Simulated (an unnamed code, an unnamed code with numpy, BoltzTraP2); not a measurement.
# Carriers in KBr, part 2 of 3

How do electrons and holes move in KBr? Find the band edges, their curvature and the transport coefficients against doping.

unnamed code; DFT LDA, scalar-relativistic, plane waves, PAW.

So far, gap on the ground-state mesh (eV): step 2 (a first look on a coarse mesh) 3.47; step 3 (relaxing the structure) 4.02; step 5 (tight relaxation) 4.03. The relaxed cell has a = 3.828 Å (conventional setting).

## (6) Band mesh and path

Transport needs the bands over the whole zone. They are solved at fixed density on 18×18×18 points, with empty bands.

input.yaml

```yaml
crystal:
  lattice:
    - [3.828396628, 0.0, 0.0]
    - [0.0, 3.828396628, 0.0]
    - [0.0, 0.0, 3.828396628]
  atoms:
    - { symbol: K, position: [0.0, 0.0, 0.0] }
    - { symbol: Br, position: [0.5, 0.5, 0.5] }
kpoints:
  mp_grid: { grid: [6, 6, 6] }
  band_path:
    path:
      - [[0.0, 0.0, 0.0], [0.0, 0.5, 0.0], [0.5, 0.5, 0.0], [0.0, 0.0, 0.0], [0.5, 0.5, 0.5], [0.0, 0.5, 0.0]]
      - [[0.5, 0.5, 0.5], [0.5, 0.5, 0.0]]
    npoints: 8
hamiltonian:
  xc: lda
scf:
  occupations: { method: gaussian, width: 0.01 }
  n_extra_bands: 8
output:
  eigenvalues: true
  boltztrap: { nscf_kmesh: [18, 18, 18] }
checkpoint:
  read: start.run
  write: ck
  compress: false
  write_wavefunctions: false
  write_every: 100000
```

The run is started by

```
$ dft run input.yaml --threads 2 --pin off --max-ram 5120MiB --backend cpu --events-out ev --progress --plain --runs-dir out
```

Numbers of over 12 decimals in the logs are rounded to 6 here.

Output:

```text
[...]
Crystal: 2 atoms, lattice volume = 56.111 Å³
Basis set: ecut = 420 eV, 1045 PW (Γ)
Bands: 16, of which v1, the nominal top of the filled ones, is band 8 counted from 1 (7 counted from 0)
Symmetry: 48 space group operations
[...]
k-points: 20 of 216
[...]
SCF iter   2: F=-4193.578382 eV  HF=-4193.578382 eV  |F-HF|=7.28e-11  |Δ(HF+E_count)|=   2.45e-7  Δρ=7.45e-7  dr2=1.03e-10  ethr=1.35e-12  ⟨swp⟩=6.5  Hψ=1419  notcnv=0
SCF 1 converged in 2 iterations: F = -4193.578382 eV  dr2 = 1.03e-10
[...]
NSCF: frozen V_eff on 50 k-points
[...]
SCF converged after 2 iterations
Free energy (F): -4193.578382 eV
[...]
Internal energy: -4193.578382 eV  (E = F + TS)
E sigma→0 (E₀):  -4193.578382 eV
Fermi energy:    5.465495 eV
[...]
--- Band table (eV; the first three rows and the last of 20) ---
  k-point 0: bands = [... 4 lower, -8.3054, 3.1283, 3.1283, 3.1283, 7.4800, 8.7733, 8.7733, 13.2420, ... 4 higher]
  k-point 1: bands = [... 4 lower, -8.2610, 2.3832, 3.1237, 3.1237, 8.1928, 9.0132, 9.5545, 13.1614, ... 4 higher]
  k-point 2: bands = [... 4 lower, -8.1591, 1.3158, 3.1127, 3.1127, 9.4359, 9.6845, 11.1019, 13.1788, ... 4 higher]
  k-point 19: bands = [... 4 lower, -8.4969, 1.5076, 1.5076, 1.5076, 10.9263, 10.9263, 10.9263, 13.3131, ... 4 higher]
```

Run time: 2.4 s. Hardware: 2 threads of Intel Xeon Platinum 8488C (Sapphire Rapids), shared host; peak memory 0.39 GiB.

Electronic bands along the path, in eV, zero at the Fermi level of the run; v1 is the highest filled band, c1 the lowest empty one:

| point | v3 | v2 | v1 | c1 | c2 | c3 | c4 |
| --- | --- | --- | --- | --- | --- | --- | --- |
| Γ | -2.34 | -2.34 | -2.34 | 2.02 | 3.31 | 3.31 | 7.78 |
| halfway | -3.66 | -2.35 | -2.35 | 3.33 | 3.84 | 4.88 | 7.67 |
| X | -4.58 | -2.36 | -2.36 | 4.79 | 4.84 | 6.24 | 6.70 |
| halfway | -4.20 | -3.15 | -2.19 | 3.99 | 4.71 | 6.55 | 6.63 |
| M | -3.77 | -3.77 | -2.02 | 2.88 | 4.34 | 5.88 | 5.88 |
| halfway | -3.62 | -3.20 | -2.27 | 4.03 | 4.31 | 5.63 | 6.68 |
| Γ | -2.34 | -2.34 | -2.34 | 2.02 | 3.31 | 3.31 | 7.78 |
| halfway | -3.38 | -3.23 | -3.23 | 5.14 | 5.27 | 5.27 | 6.03 |
| R | -3.96 | -3.96 | -3.96 | 5.46 | 5.46 | 5.46 | 7.85 |
| halfway | -4.03 | -3.26 | -3.02 | 4.52 | 4.99 | 5.57 | 6.90 |
| X | -4.58 | -2.36 | -2.36 | 4.79 | 4.84 | 6.24 | 6.70 |
| jump to R | -3.96 | -3.96 | -3.96 | 5.46 | 5.46 | 5.46 | 7.85 |
| halfway | -3.86 | -3.86 | -3.13 | 3.91 | 5.61 | 5.61 | 6.24 |
| M | -3.77 | -3.77 | -2.02 | 2.88 | 4.34 | 5.88 | 5.88 |

The electronic bands as a text plot (rows in eV, shown from -4.6 to 7.0 only):

```
    6.7 |      ++++ +     ++++        ++++          + ++++  +
    6.2 |      +++++ +  ++++            +++             ++   +
    5.8 |     +       ++++  ++                   ++++       +++++
    5.3 |    +                          ++++++++++++ +++  ++
    4.8 |   +  ++++++         +       ++  +++    +  ++++++ +   +
    4.3 |  + ++    + ++++++++++      +++          +++       +   +
    3.8 | ++++      +      +++ +                             +
    3.3 |++ +        +    +   + ++++++                        ++
    2.9 |  +          ++++     +                                +
    2.4 | +                     ++ ++
    1.9 |+                        +
    1.4 |
    0.9 |
    0.5 |
    0.0 |
   -0.5 |
   -1.0 |
   -1.5 |
   -1.9 |            ******                                     *
   -2.4 |************      ***********                ****     *
   -2.9 | *        *          **     ***            **       **
   -3.4 |  *        **    *****       *****       ***       *
   -3.9 |   **       *******               **********     *******
   -4.3 |     *******                                *****
         Γ      X      M          Γ            R        X|R     M
```

The path shows an indirect gap of 4.03 eV (valence top at M, conduction bottom at Γ). The least direct gap is 4.35 eV.

## (7) Effective masses

The curvature is taken from levels at small steps around each extremum, in 13 directions and at two step lengths.

input.yaml, the sections that differ from step 6:

```yaml
kpoints:
  mp_grid: { grid: [6, 6, 6] }
output:
  eigenvalues: true
  eigenstates:
    kpoints:
      - [0.0, 0.0, 0.0]
      - [0.004874466, 0.0, 0.0]
      - [0.0, 0.004874466, 0.0]
      - [0.0, 0.0, 0.004874466]
      - [0.003446768, 0.003446768, 0.0]
      - [0.003446768, -0.003446768, 0.0]
      - [0.003446768, 0.0, 0.003446768]
      - [0.003446768, 0.0, -0.003446768]
      [... 204 more points cut here ...]
# crystal, hamiltonian, scf, checkpoint: as in step 6
```

Output:

```text
[...]
Crystal: 2 atoms, lattice volume = 56.111 Å³
Basis set: ecut = 420 eV, 1045 PW (Γ)
Bands: 16, of which v1, the nominal top of the filled ones, is band 8 counted from 1 (7 counted from 0)
Symmetry: 48 space group operations
[...]
k-points: 20 of 216
[...]
SCF iter   2: F=-4193.578382 eV  HF=-4193.578382 eV  |F-HF|=7.28e-11  |Δ(HF+E_count)|=   2.45e-7  Δρ=7.45e-7  dr2=1.03e-10  ethr=1.35e-12  ⟨swp⟩=6.5  Hψ=1419  notcnv=0
SCF 1 converged in 2 iterations: F = -4193.578382 eV  dr2 = 1.03e-10
[...]
SCF converged after 2 iterations
Free energy (F): -4193.578382 eV
[...]
Internal energy: -4193.578382 eV  (E = F + TS)
E sigma→0 (E₀):  -4193.578382 eV
Fermi energy:    5.465495 eV
[...]
--- Band table (eV; the first three rows and the last of 20) ---
  k-point 0: bands = [... 4 lower, -8.3054, 3.1283, 3.1283, 3.1283, 7.4800, 8.7733, 8.7733, 13.2420, ... 4 higher]
  k-point 1: bands = [... 4 lower, -8.2610, 2.3832, 3.1237, 3.1237, 8.1928, 9.0132, 9.5545, 13.1614, ... 4 higher]
  k-point 2: bands = [... 4 lower, -8.1591, 1.3158, 3.1127, 3.1127, 9.4359, 9.6845, 11.1019, 13.1788, ... 4 higher]
  k-point 19: bands = [... 4 lower, -8.4969, 1.5076, 1.5076, 1.5076, 10.9263, 10.9263, 10.9263, 13.3131, ... 4 higher]
```

Elapsed: 2.2 s, on 2 threads; peak memory 0.4 GiB.

Numbers from this step:

- gap: 4.029 eV
- least direct gap at the extrema: 4.352 eV

Principal masses from central differences at 0.008 and 0.03 1/Å; none where several bands meet, where no mass tensor could be fitted or where the gap at the point is too small for a parabola. Band extrema:

| band | point | k1 | k2 | k3 | valleys in the zone | degeneracy | E - E_VBM (eV) | direct gap there (eV) | m1 (m_e) | m2 (m_e) | m3 (m_e) | DOS mass of one valley (m_e) | conductivity mass (m_e) | non-parabolicity (1/eV) |
| --- | --- | --- | --- | --- | --- | --- | --- | --- | --- | --- | --- | --- | --- | --- |
| conduction | Γ | 0 | 0 | 0 | 1 | 1 | 4.029 | 4.352 | 0.301 | 0.301 | 0.301 | 0.301 | 0.301 | - |
| conduction | M | 0 | -0.5 | -0.5 | 3 | 1 | 4.89 | 4.89 | 0.486 | 0.486 | 0.567 | 0.512 | 0.511 | - |
| valence | M | 0 | -0.5 | -0.5 | 3 | 1 | 0 | 4.89 | 0.377 | 2.74 | 2.74 | 1.42 | 0.887 | - |
| valence | Γ | 0 | 0 | 0 | 1 | 3 | -0.3227 | 4.352 | - | - | - | - | - | - |

Cartesian directions of the cell. Directional masses, by row:

| band | point | branch from the edge | offset from the edge (eV) | m along 100 (m_e) | m along 010 (m_e) | m along 001 (m_e) | m along 110 (m_e) | m along 101 (m_e) | m along 011 (m_e) | m along 111 (m_e) |
| --- | --- | --- | --- | --- | --- | --- | --- | --- | --- | --- |
| conduction | Γ | 1 | 0 | 0.301 | 0.301 | 0.301 | 0.301 | 0.301 | 0.301 | 0.301 |
| conduction | M | 1 | 0 | 0.567 | 0.486 | 0.486 | 0.524 | 0.524 | 0.486 | 0.511 |
| valence | M | 1 | 0 | 0.377 | 2.74 | 2.74 | 0.663 | 0.663 | 2.74 | 0.887 |
| valence | Γ | 1 | 0 | 46.2 | 46.2 | 46.2 | 40.6 | 40.6 | 40.6 | 1.35 |
| valence | Γ | 2 | 0 | 46.2 | 46.2 | 46.2 | 0.906 | 0.906 | 0.906 | 1.35 |
| valence | Γ | 3 | 0 | 0.293 | 0.293 | 0.293 | 0.429 | 0.429 | 0.429 | 0.507 |

The band alignment (eV, zero at the valence-band maximum):

|  | energy (eV) |
| --- | --- |
| conduction Γ | 4.03 |
| conduction M | 4.89 |
| valence M | 0.00 |
| valence Γ | -0.32 |
| valence Γ | -0.32 |
| valence Γ | -0.32 |

The refined gap is 4.029 eV, within a few meV of the value on the ground-state mesh.

## (8) Boltzmann transport at constant relaxation time

The bands are interpolated by star functions and summed on a fine mesh. With rigid bands and one relaxation time τ, the Seebeck coefficient is free of τ and the conductivities scale with it.

This step: DFT LDA, scalar-relativistic, plane waves, PAW (unnamed code with numpy post-processing).

Numbers from this step:

```
hole density-of-states mass at 300 K     : 3.13 m_e, all valleys
electron density-of-states mass at 300 K : 0.307 m_e, all valleys; rough where light
gap used                                 : 4.029 eV
```

Rigid bands, constant relaxation time; rows that the mesh does not resolve are left out; x, y and z agree. Transport, by row, the first 40 of 47 rows:

| T (K) | doping (cm^-3, + holes) | mu - E_VBM (eV) | S x (uV/K) | sigma/tau x (1/(Ω m s)) | kappa_e/tau x (W/(m K s)) | S² sigma/tau x (W/(m K² s)) | R_H, B along z (cm³/C) | Lorenz number (1e-8 V²/K²) | conductivity mass (m_e) | minority/majority carriers | mean S with tau ~ 1/DOS (uV/K) |
| --- | --- | --- | --- | --- | --- | --- | --- | --- | --- | --- | --- |
| 300 | -1.00e21 | 4.921 | -19.9 | 5.66e19 | 4.31e14 | 2.24e10 | -0.00614 | 2.54 | 0.498 | 3.00e-84 | 30.4 |
| 300 | -3.00e20 | 4.498 | -22.6 | 2.14e19 | 1.55e14 | 1.09e10 | -0.0207 | 2.42 | 0.396 | 1.30e-76 | -10.2 |
| 300 | -1.00e20 | 4.268 | -44.1 | 8.07e18 | 5.69e13 | 1.57e10 | -0.0623 | 2.35 | 0.349 | 2.70e-72 | -22.1 |
| 300 | -3.00e19 | 4.136 | -90.9 | 2.58e18 | 1.69e13 | 2.13e10 | -0.208 | 2.18 | 0.327 | 1.50e-69 | -57.6 |
| 300 | -1.00e19 | 4.071 | -158.5 | 8.83e17 | 5.32e12 | 2.22e10 | -0.626 | 2.01 | 0.319 | 5.60e-68 | -116.8 |
| 300 | -3.00e18 | 4.026 | -250.2 | 2.68e17 | 1.53e12 | 1.68e10 | -2.08 | 1.9 | 0.315 | 1.10e-66 | -204 |
| 300 | -1.00e18 | 3.994 | -341.1 | 8.98e16 | 5.03e11 | 1.04e10 | -6.24 | 1.87 | 0.314 | 1.10e-65 | -293.2 |
| 300 | -1.00e17 | 3.932 | -537.8 | 9.00e15 | 4.99e10 | 2.60e9 | -62.4 | 1.85 | 0.313 | 1.20e-63 | -489.1 |
| 300 | 1.00e17 | 0.1871 | 841.7 | 2.94e15 | 1.68e10 | 2.08e9 | 31.7 | 1.91 | 0.959 | 1.20e-63 | 785.5 |
| 300 | 1.00e18 | 0.1275 | 643.3 | 2.94e16 | 1.68e11 | 1.22e10 | 3.17 | 1.91 | 0.959 | 1.20e-65 | 587.1 |
| 300 | 3.00e18 | 0.099 | 548.8 | 8.81e16 | 5.05e11 | 2.65e10 | 1.06 | 1.91 | 0.959 | 1.40e-66 | 492.7 |
| 300 | 1.00e19 | 0.0674 | 445.5 | 2.94e17 | 1.68e12 | 5.83e10 | 0.316 | 1.91 | 0.96 | 1.20e-67 | 389.6 |
| 300 | 3.00e19 | 0.0378 | 352.1 | 8.79e17 | 5.08e12 | 1.09e11 | 0.105 | 1.93 | 0.962 | 1.30e-68 | 296.8 |
| 300 | 1.00e20 | 0.0025 | 252.8 | 2.91e18 | 1.72e13 | 1.86e11 | 0.0314 | 1.97 | 0.969 | 9.70e-70 | 199.1 |
| 300 | 3.00e20 | -0.0373 | 169.9 | 8.56e18 | 5.29e13 | 2.47e11 | 0.0103 | 2.06 | 0.988 | 6.90e-71 | 119.3 |
| 300 | 1.00e21 | -0.1022 | 99 | 2.70e19 | 1.83e14 | 2.64e11 | 0.0029 | 2.26 | 1.05 | 1.70e-72 | 52.5 |
| 600 | -1.00e21 | 4.904 | -38.5 | 5.65e19 | 8.99e14 | 8.37e10 | -0.00615 | 2.65 | 0.499 | 2.90e-42 | 28.6 |
| 600 | -3.00e20 | 4.492 | -45 | 2.12e19 | 2.98e14 | 4.29e10 | -0.0207 | 2.35 | 0.399 | 2.80e-38 | -20.1 |
| 600 | -1.00e20 | 4.259 | -85.2 | 7.93e18 | 1.04e14 | 5.76e10 | -0.0624 | 2.19 | 0.355 | 7.70e-36 | -48.7 |
| 600 | -3.00e19 | 4.115 | -156.8 | 2.52e18 | 3.02e13 | 6.19e10 | -0.208 | 2 | 0.336 | 4.10e-34 | -111.1 |
| 600 | -1.00e19 | 4.032 | -239.6 | 8.55e17 | 9.75e12 | 4.91e10 | -0.626 | 1.9 | 0.33 | 6.20e-33 | -189.2 |
| 600 | -3.00e18 | 3.96 | -338.7 | 2.58e17 | 2.88e12 | 2.96e10 | -2.09 | 1.86 | 0.327 | 8.30e-32 | -286.4 |
| 600 | -1.00e18 | 3.9 | -432 | 8.64e16 | 9.56e11 | 1.61e10 | -6.26 | 1.85 | 0.326 | 7.90e-31 | -379.2 |
| 600 | -1.00e17 | 3.78 | -629.8 | 8.64e15 | 9.54e10 | 3.43e9 | -62.6 | 1.84 | 0.326 | 8.10e-29 | -576.7 |
| 600 | 1.00e17 | 0.4354 | 951.8 | 2.66e15 | 3.39e10 | 2.41e9 | 28.8 | 2.12 | 1.06 | 8.10e-29 | 876.9 |
| 600 | 1.00e18 | 0.3163 | 753.5 | 2.66e16 | 3.39e11 | 1.51e10 | 2.88 | 2.12 | 1.06 | 8.10e-31 | 678.5 |
| 600 | 3.00e18 | 0.2594 | 658.8 | 7.98e16 | 1.02e12 | 3.47e10 | 0.961 | 2.12 | 1.06 | 9.00e-32 | 583.9 |
| 600 | 1.00e19 | 0.1969 | 555.3 | 2.66e17 | 3.39e12 | 8.20e10 | 0.288 | 2.12 | 1.06 | 8.10e-33 | 480.4 |
| 600 | 3.00e19 | 0.1395 | 461.2 | 7.97e17 | 1.02e13 | 1.69e11 | 0.0959 | 2.13 | 1.06 | 8.80e-34 | 386.3 |
| 600 | 1.00e20 | 0.0748 | 359.5 | 2.64e18 | 3.40e13 | 3.42e11 | 0.0286 | 2.14 | 1.07 | 7.60e-35 | 284.6 |
| 600 | 3.00e20 | 0.0114 | 270.3 | 7.82e18 | 1.02e14 | 5.72e11 | 0.00936 | 2.18 | 1.08 | 7.40e-36 | 195.3 |
| 600 | 1.00e21 | -0.0714 | 184 | 2.50e19 | 3.39e14 | 8.46e11 | 0.00264 | 2.26 | 1.13 | 4.50e-37 | 107.8 |
| 900 | -3.00e20 | 4.481 | -68 | 2.09e19 | 4.36e14 | 9.64e10 | -0.0208 | 2.32 | 0.405 | 2.70e-25 | -30.3 |
| 900 | -1.00e20 | 4.241 | -120.7 | 7.75e18 | 1.45e14 | 1.13e11 | -0.0625 | 2.08 | 0.364 | 1.80e-23 | -74.8 |
| 900 | -3.00e19 | 4.08 | -203.6 | 2.44e18 | 4.23e13 | 1.01e11 | -0.209 | 1.93 | 0.347 | 4.70e-22 | -151.4 |
| 900 | -1.00e19 | 3.974 | -291.2 | 8.26e17 | 1.39e13 | 7.00e10 | -0.627 | 1.87 | 0.341 | 5.60e-21 | -236.5 |
| 900 | -3.00e18 | 3.873 | -392.4 | 2.49e17 | 4.13e12 | 3.84e10 | -2.09 | 1.84 | 0.339 | 6.80e-20 | -336.6 |
| 900 | -1.00e18 | 3.785 | -486.3 | 8.32e16 | 1.38e12 | 1.97e10 | -6.27 | 1.84 | 0.339 | 6.30e-19 | -430.2 |
| 900 | -1.00e17 | 3.606 | -684.4 | 8.32e15 | 1.37e11 | 3.90e9 | -62.7 | 1.83 | 0.338 | 6.40e-17 | -628.2 |
| 900 | 1.00e17 | 0.7139 | 1025 | 2.39e15 | 4.28e10 | 2.51e9 | 25.2 | 1.99 | 1.18 | 6.40e-17 | 940.2 |

Mean of the diagonal. Table of Seebeck coefficient by p-type doping:

| p-type doping (cm^-3) | 300 K (μV/K) | 600 K (μV/K) | 900 K (μV/K) |
| --- | --- | --- | --- |
| 1.0e17 | 842 | 952 | 1025 |
| 1.0e18 | 643 | 754 | 826 |
| 3.0e18 | 549 | 659 | 732 |
| 1.0e19 | 446 | 555 | 628 |
| 3.0e19 | 352 | 461 | 534 |
| 1.0e20 | 253 | 360 | 431 |
| 3.0e20 | 170 | 270 | 339 |
| 1.0e21 | 99 | 184 | 245 |

The density of states has structure finer than the step of the table below, so its rows give means over 0.2 eV, whole bins alone (the curve runs from -1.5 to 5.5 eV). Peaks (eV: height): -0.34: 6.82.

Table of density of states by energy, zero at the valence-band maximum; means over each step:

energy (eV), density of states (states/eV/cell) and a bar:
```
     -1.4       2.39 ################
     -1.2       2.19 ###############
     -1.0       2.16 ###############
     -0.8       2.27 ################
     -0.6       2.63 ##################
     -0.4       4.38 ##############################
     -0.2       1.76 ############
      0.0       0.24 ##
      0.2       0.00 
      0.4       0.00 
      0.6       0.00 
      0.8       0.00 
      1.0       0.00 
      1.2       0.00 
      1.4       0.00 
      1.6       0.00 
      1.8       0.00 
      2.0       0.00 
      2.2       0.00 
      2.4       0.00 
      2.6       0.00 
      2.8       0.00 
      3.0       0.00 
      3.2       0.00 
      3.4       0.00 
      3.6       0.00 
      3.8       0.00 
      4.0       0.00 
      4.2       0.03 
      4.4       0.05 
      4.6       0.07 
      4.8       0.10 #
      5.0       0.26 ##
      5.2       0.42 ###
      5.4       0.66 #####
```

Settings: bands on 18×18×18 points, 1452 star functions (5 a point), sums on 105×105×105; no shift of the gap.

The thermal density-of-states mass of electrons, 0.31 mₑ, agrees with 0.30 mₑ from the curvature and the valley count.

[end of part 2 of 3]

[Launcher and loader lines and one remark on files are left out of these logs.]

[Logs are printed without paths, hosts, clocks, repeated set-up lines and the standing remarks that a program may print on its own settings, such as how far it seeks lower states.]

[Hosts, paths, dates, database ids (printed as entryN), source tags and the programs' standing remarks are cut or masked in the printed files.]
